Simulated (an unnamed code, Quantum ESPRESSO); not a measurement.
**Quantum ESPRESSO and the unnamed code on the carriers of BN**

Wanted: the same band-edge quantities of BN from two programs at one cell.

Program: Quantum ESPRESSO 7.5 and the unnamed code. Level of theory: DFT LDA, scalar-relativistic, plane waves, PseudoDojo norm-conserving pseudopotentials. Results are calculated unless marked as measured.

### Step 1. Set-up

Symmetry: R3m, No. 160, trigonal system. Conventional cell: a = 2.489 Å, b = 2.489 Å, c = 9.664 Å, α = 90.00°, β = 90.00°, γ = 120.00°. Nearest to B lie 3 N at 1.44 Å. N has 3 B at 1.44 Å nearest. Farther neighbours and most contacts between anions are not listed.

### Step 2. Ground state, Quantum ESPRESSO

The self-consistent density of the unstrained cell, on which its band runs build.

The input, scf.in:

```
&control
   calculation = 'scf'
   prefix = 'x'
   outdir = './tmp'
   pseudo_dir = './pseudo'
   tprnfor = .true.
   tstress = .true.
/
&system
   ibrav = 0
   nat = 2
   ntyp = 2
   ecutwfc = 84.0
   occupations = 'fixed'
   nbnd = 6
/
&electrons
   conv_thr = 1.0d-12
   mixing_beta = 0.7
   electron_maxstep = 100
/
ATOMIC_SPECIES
 B      10.8100  B.upf
 N      14.0070  N.upf
CELL_PARAMETERS angstrom
     1.244359068    0.718431043    3.221453059
    -1.244359068    0.718431043    3.221453059
     0.000000000   -1.436862085    3.221453059
ATOMIC_POSITIONS crystal
 B      0.000260994   0.000260994   0.000260994
 N      0.667306006   0.667306006   0.667306006
K_POINTS automatic
 9 9 9 0 0 0
```

Command:

```sh
> OMP_NUM_THREADS=1 mpirun -n 4 pw.x -nk 4 -in scf.in > scf.out
```

The program printed:

```text
Program PWSCF v.7.5

     This program is part of the open-source Quantum ESPRESSO suite
     for quantum simulation of materials; please cite
         "P. Giannozzi et al., J. Phys.:Condens. Matter 21 395502 (2009);
         "P. Giannozzi et al., J. Phys.:Condens. Matter 29 465901 (2017);
         "P. Giannozzi et al., J. Chem. Phys. 152 154105 (2020);
     in publications or presentations arising from this work. More details at

     Message from routine setup:
     using ibrav=0 with symmetry is DISCOURAGED, use correct ibrav instead

     G-vector sticks info
     --------------------
     sticks:   dense  smooth     PW     G-vecs:    dense   smooth      PW
     Sum         785     785    259                12167    12167    2307

     Using Slab Decomposition

     bravais-lattice index     =            0
     lattice parameter (alat)  =       6.6658  a.u.
     unit-cell volume          =     116.6086 (a.u.)^3
     number of atoms/cell      =            2
     number of atomic types    =            2
     number of electrons       =         8.00
     number of Kohn-Sham states=            6
     kinetic-energy cutoff     =      84.0000  Ry
     charge density cutoff     =     336.0000  Ry
     scf convergence threshold =      1.0E-12
     mixing beta               =       0.7000
     number of iterations used =            8  plain     mixing
     Exchange-correlation= SLA  PW   NOGX NOGC
                           (   1   4   0   0   0   0   0)

     celldm(1)=   6.665761  celldm(2)=   0.000000  celldm(3)=   0.000000
     celldm(4)=   0.000000  celldm(5)=   0.000000  celldm(6)=   0.000000

     crystal axes: (cart. coord. in units of alat)
               a(1) = (   0.352773   0.203673   0.913274 )
               a(2) = (  -0.352773   0.203673   0.913274 )
               a(3) = (   0.000000  -0.407347   0.913274 )

     reciprocal axes: (cart. coord. in units 2 pi/alat)
               b(1) = (  1.417344  0.818304  0.364987 )
               b(2) = ( -1.417344  0.818304  0.364987 )
               b(3) = (  0.000000 -1.636608  0.364987 )

     PseudoPot. # 1 for B  read from file:
     ./pseudo/B.upf
     Pseudo is Norm-conserving + core correction, Zval =  3.0
     Using radial grid of 1498 points,  4 beta functions with:
                l(1) =   0
                l(2) =   0
                l(3) =   1
                l(4) =   1

     PseudoPot. # 2 for N  read from file:
     ./pseudo/N.upf
     Pseudo is Norm-conserving + core correction, Zval =  5.0
     Using radial grid of 1058 points,  4 beta functions with:
                l(1) =   0
                l(2) =   0
                l(3) =   1
                l(4) =   1

     atomic species   valence    mass     pseudopotential
     B                 3.00    10.81000     B ( 1.00)
     N                 5.00    14.00700     N ( 1.00)

      6 Sym. Ops. (no inversion) found

   Cartesian axes

     site n.     atom                  positions (alat units)
         1        B      tau(   1) = (   0.0000000   0.0000000   0.0007151  )
         2        N      tau(   2) = (  -0.0000000   0.0000000   1.8282989  )

     number of k points=    85
                       cart. coord. in units 2pi/alat
        k(    1) = (   0.0000000   0.0000000   0.0000000), wk =   0.0027435
        k(    2) = (   0.0000000  -0.1818453   0.0405542), wk =   0.0164609
        k(    3) = (   0.0000000  -0.3636906   0.0811083), wk =   0.0164609
        k(    4) = (   0.0000000  -0.5455359   0.1216625), wk =   0.0164609
        k(    5) = (   0.0000000  -0.7273811   0.1622166), wk =   0.0164609
        k(    6) = (  -0.1574826  -0.0909226   0.0811083), wk =   0.0164609
        k(    7) = (  -0.1574826  -0.2727679   0.1216625), wk =   0.0329218
        k(    8) = (  -0.1574826  -0.4546132   0.1622166), wk =   0.0329218
        k(    9) = (  -0.1574826  -0.6364585   0.2027708), wk =   0.0329218
        k(   10) = (  -0.1574826   0.8183038  -0.1216625), wk =   0.0329218
        k(   11) = (  -0.1574826   0.6364585  -0.0811083), wk =   0.0329218
        k(   12) = (  -0.1574826   0.4546132  -0.0405542), wk =   0.0329218
        k(   13) = (  -0.1574826   0.2727679  -0.0000000), wk =   0.0164609
        k(   14) = (  -0.3149653  -0.1818453   0.1622166), wk =   0.0164609
        k(   15) = (  -0.3149653  -0.3636906   0.2027708), wk =   0.0329218
        k(   16) = (  -0.3149653  -0.5455359   0.2433249), wk =   0.0329218
[...]
k(   78) = (   0.0000000   1.2729170   0.0811083), wk =   0.0164609
        k(   79) = (   0.0000000   1.0910717   0.1216625), wk =   0.0164609
        k(   80) = (  -0.1574826  -0.0909226   0.4460957), wk =   0.0164609
        k(   81) = (  -0.1574826   1.3638396   0.1216625), wk =   0.0329218
        k(   82) = (  -0.1574826   1.1819944   0.1622166), wk =   0.0329218
        k(   83) = (   1.1023785   0.6364585  -0.2027708), wk =   0.0164609
        k(   84) = (  -0.0000000  -0.0000000   0.4866498), wk =   0.0054870
        k(   85) = (  -0.0000000   1.4547623   0.1622166), wk =   0.0164609

     Dense  grid:    12167 G-vectors     FFT dimensions: (  40,  40,  40)

     Initial potential from superposition of free atoms

     starting charge       7.9998, renormalised to       8.0000
     Starting wfcs are    8 randomized atomic wfcs

     per-process dynamical memory:    16.4 Mb

     Self-consistent Calculation

     iteration #  1     ecut=    84.00 Ry     beta= 0.70
     Davidson diagonalization with overlap
     ethr =  1.00E-02,  avg # of iterations =  3.4

     total energy              =     -26.71500265 Ry
     estimated scf accuracy    <       0.38339675 Ry

     iteration #  2     ecut=    84.00 Ry     beta= 0.70
     Davidson diagonalization with overlap
     ethr =  4.79E-03,  avg # of iterations =  2.0

     total energy              =     -26.81337659 Ry
     estimated scf accuracy    <       0.16292140 Ry

     iteration #  3     ecut=    84.00 Ry     beta= 0.70
     Davidson diagonalization with overlap
     ethr =  2.04E-03,  avg # of iterations =  1.4

     total energy              =     -26.84103129 Ry
     estimated scf accuracy    <       0.00185641 Ry

     iteration #  4     ecut=    84.00 Ry     beta= 0.70
     Davidson diagonalization with overlap
     ethr =  2.32E-05,  avg # of iterations =  7.0

     total energy              =     -26.84273473 Ry
     estimated scf accuracy    <       0.00130324 Ry

     iteration #  5     ecut=    84.00 Ry     beta= 0.70
     Davidson diagonalization with overlap
     ethr =  1.63E-05,  avg # of iterations =  1.8

     total energy              =     -26.84294919 Ry
[...]
k =-0.1575 0.8183-0.1217 (  1520 PWs)   bands (ev):

    -9.4045  -3.9900   0.0986   4.4376  10.1092  15.8361

          k =-0.1575 0.6365-0.0811 (  1520 PWs)   bands (ev):

   -10.0763  -2.9664   0.3615   3.9397  11.0929  14.5981

          k =-0.1575 0.4546-0.0406 (  1521 PWs)   bands (ev):

   -11.2143  -0.8693   1.1275   2.7502  12.5718  13.5202

          k =-0.1575 0.2728-0.0000 (  1507 PWs)   bands (ev):

   -12.1231   1.2285   1.7151   2.2571  11.2438  15.6794

          k =-0.3150-0.1818 0.1622 (  1508 PWs)   bands (ev):

   -11.8241   0.4565   1.4524   2.1465  12.2928  15.0606

          k =-0.3150-0.3637 0.2028 (  1506 PWs)   bands (ev):

   -11.1281  -0.8258   1.0786   2.0504  12.4778  14.7754

          k =-0.3150-0.5455 0.2433 (  1519 PWs)   bands (ev):

   -10.1264  -2.1906  -0.3785   3.1243  11.2666  16.1932

          k =-0.3150 0.9092-0.0811 (  1523 PWs)   bands (ev):

[...]
k =-0.3150 0.7274-0.0406 (  1517 PWs)   bands (ev):

[...]
k =-0.3150 0.5455-0.0000 (  1517 PWs)   bands (ev):

[...]
k =-0.4724-0.2728 0.2433 (  1515 PWs)   bands (ev):

[...]
k =-0.4724-0.4546 0.2839 (  1516 PWs)   bands (ev):

[...]
k =-0.4724 1.0001-0.0406 (  1516 PWs)   bands (ev):

[...]
k =-0.4724 0.8183-0.0000 (  1519 PWs)   bands (ev):

[...]
k =-0.6299-0.3637 0.3244 (  1519 PWs)   bands (ev):

[...]
k =-0.6299 1.0911-0.0000 (  1512 PWs)   bands (ev):

[...]
k =-0.0000-0.0000 0.1217 (  1502 PWs)   bands (ev):

[...]
k =-0.0000-0.1818 0.1622 (  1501 PWs)   bands (ev):

[...]
k =-0.0000-0.3637 0.2028 (  1516 PWs)   bands (ev):

[...]
k =-0.0000-0.5455 0.2433 (  1524 PWs)   bands (ev):

[...]
k =-0.0000 0.9092-0.0811 (  1529 PWs)   bands (ev):

[...]
k =-0.0000 0.7274-0.0406 (  1520 PWs)   bands (ev):

[...]
k =-0.0000 0.5455-0.0000 (  1519 PWs)   bands (ev):

[...]
k =-0.0000 0.3637 0.0406 (  1514 PWs)   bands (ev):

[...]
k =-0.1575-0.0909 0.2028 (  1507 PWs)   bands (ev):

[...]
k =-0.1575-0.2728 0.2433 (  1510 PWs)   bands (ev):

[...]
k =-0.1575 1.0001-0.0406 (  1520 PWs)   bands (ev):

[...]
k =-0.1575 0.8183-0.0000 (  1520 PWs)   bands (ev):

[...]
k =-0.1575 0.6365 0.0406 (  1518 PWs)   bands (ev):

[...]
k =-0.1575 0.4546 0.0811 (  1516 PWs)   bands (ev):

[...]
k =-0.3150 1.0911-0.0000 (  1520 PWs)   bands (ev):

[...]
k =-0.3150 0.9092 0.0406 (  1519 PWs)   bands (ev):

[...]
k =-0.3150 0.7274 0.0811 (  1514 PWs)   bands (ev):

[...]
k =-0.3150 0.5455 0.1217 (  1519 PWs)   bands (ev):

[...]
k =-0.4724 1.1820 0.0406 (  1516 PWs)   bands (ev):

[...]
k =-0.4724 1.0001 0.0811 (  1514 PWs)   bands (ev):

[...]
k =-0.4724 0.8183 0.1217 (  1523 PWs)   bands (ev):

[...]
k =-0.4724 0.6365 0.1622 (  1516 PWs)   bands (ev):

[...]
k = 0.7874 0.4546-0.2839 (  1515 PWs)   bands (ev):

[...]
k = 0.7874 0.2728-0.2433 (  1520 PWs)   bands (ev):

[...]
k = 0.7874 0.0909-0.2028 (  1522 PWs)   bands (ev):

[...]
k = 0.6299 0.3637-0.2028 (  1514 PWs)   bands (ev):

[...]
k = 0.6299 0.1818-0.1622 (  1523 PWs)   bands (ev):

[...]
k = 0.4724 0.2728-0.1217 (  1520 PWs)   bands (ev):

[...]
k =-0.0000-0.0000 0.2433 (  1494 PWs)   bands (ev):

[...]
k =-0.0000-0.1818 0.2839 (  1505 PWs)   bands (ev):

[...]
k =-0.0000-0.3637 0.3244 (  1520 PWs)   bands (ev):

[...]
k =-0.0000 1.0911-0.0000 (  1526 PWs)   bands (ev):

[...]
k =-0.0000 0.9092 0.0406 (  1519 PWs)   bands (ev):

[...]
k =-0.0000 0.7274 0.0811 (  1517 PWs)   bands (ev):

[...]
k =-0.1575-0.0909 0.3244 (  1512 PWs)   bands (ev):

[...]
k =-0.1575-0.2728 0.3650 (  1510 PWs)   bands (ev):

[...]
k =-0.1575 1.1820 0.0406 (  1518 PWs)   bands (ev):

[...]
k =-0.1575 1.0001 0.0811 (  1515 PWs)   bands (ev):

[...]
k =-0.1575 0.8183 0.1217 (  1525 PWs)   bands (ev):

[...]
k =-0.3150-0.1818 0.4055 (  1521 PWs)   bands (ev):

[...]
k =-0.3150 1.2729 0.0811 (  1511 PWs)   bands (ev):

[...]
k =-0.3150 1.0911 0.1217 (  1518 PWs)   bands (ev):

[...]
k =-0.3150 0.9092 0.1622 (  1518 PWs)   bands (ev):

[...]
k = 0.9449 0.5455-0.2433 (  1509 PWs)   bands (ev):

[...]
k = 0.9449 0.3637-0.2028 (  1517 PWs)   bands (ev):

[...]
k = 0.7874 0.4546-0.1622 (  1519 PWs)   bands (ev):

[...]
k = 0.0000-0.0000 0.3650 (  1506 PWs)   bands (ev):

[...]
k = 0.0000-0.1818 0.4055 (  1499 PWs)   bands (ev):

[...]
k = 0.0000 1.2729 0.0811 (  1516 PWs)   bands (ev):

[...]
k = 0.0000 1.0911 0.1217 (  1523 PWs)   bands (ev):

[...]
k =-0.1575-0.0909 0.4461 (  1505 PWs)   bands (ev):

[...]
k =-0.1575 1.3638 0.1217 (  1515 PWs)   bands (ev):

   -11.7788  -0.5963   1.2294   2.2195  14.3768  16.6367

          k =-0.1575 1.1820 0.1622 (  1510 PWs)   bands (ev):

   -10.9109  -0.8682   0.6481   1.0783  12.9710  16.5966

          k = 1.1024 0.6365-0.2028 (  1515 PWs)   bands (ev):

   -11.5469  -0.3181   0.4396   2.1373  14.0051  15.8802

          k =-0.0000-0.0000 0.4866 (  1503 PWs)   bands (ev):

   -12.4731  -1.6053   3.5588   3.5588  15.0987  16.5826

          k =-0.0000 1.4548 0.1622 (  1507 PWs)   bands (ev):

   -12.2269  -1.3187   2.6130   3.1061  15.0299  16.3476

     highest occupied, lowest unoccupied level (ev):     4.8359    9.0287

!    total energy              =     -26.84296875 Ry
     estimated scf accuracy    <          1.4E-14 Ry

     The total energy is the sum of the following terms:
     one-electron contribution =      -6.93219718 Ry
     hartree contribution      =       7.72321320 Ry
     xc contribution           =      -8.63358354 Ry
     ewald contribution        =     -19.00040123 Ry

     convergence has been achieved in  15 iterations

     Forces acting on atoms (cartesian axes, Ry/au):

     atom    1 type  1   force =    -0.00000000    0.00000000   -0.00001690
     atom    2 type  2   force =     0.00000000   -0.00000000    0.00001690

     Total force =     0.000024     Total SCF correction =     0.000000

     Computing stress (Cartesian axis) and pressure

          total   stress  (Ry/bohr**3)                   (kbar)     P=       -0.10
  -0.00000062  -0.00000000   0.00000000           -0.09       -0.00        0.00
   0.00000000  -0.00000062   0.00000000            0.00       -0.09        0.00
   0.00000000   0.00000000  -0.00000078            0.00        0.00       -0.11

     Writing all to output data dir ./tmp/x.save/ :
     XML data file, charge density, pseudopotentials, collected wavefunctions

   JOB DONE.
```

Elapsed: 9.2 s, on 4 MPI ranks of Arm Neoverse V1, shared host; peak memory 0.08 GiB; 36 s of CPU time.

This step gave:

```
free energy                  : -365.2172 eV
energy per atom              : -182.6086 eV
volume per atom              : 8.640 Å³
pressure                     : -0.009667 GPa
gap on the ground-state mesh : 4.193 eV
```

At this level the gap is 4.19 eV on the k-mesh of the self-consistent run, which can miss the band edges.

[end of part 1 of 4]

[Launcher and loader lines and one remark on files are left out of these logs.]

[Logs are printed without paths, hosts, clocks, repeated set-up lines and the standing remarks that a program may print on its own settings, such as how far it seeks lower states.]

[Hosts, paths, dates, database ids (printed as entryN), source tags and the programs' standing remarks are cut or masked in the printed files.]
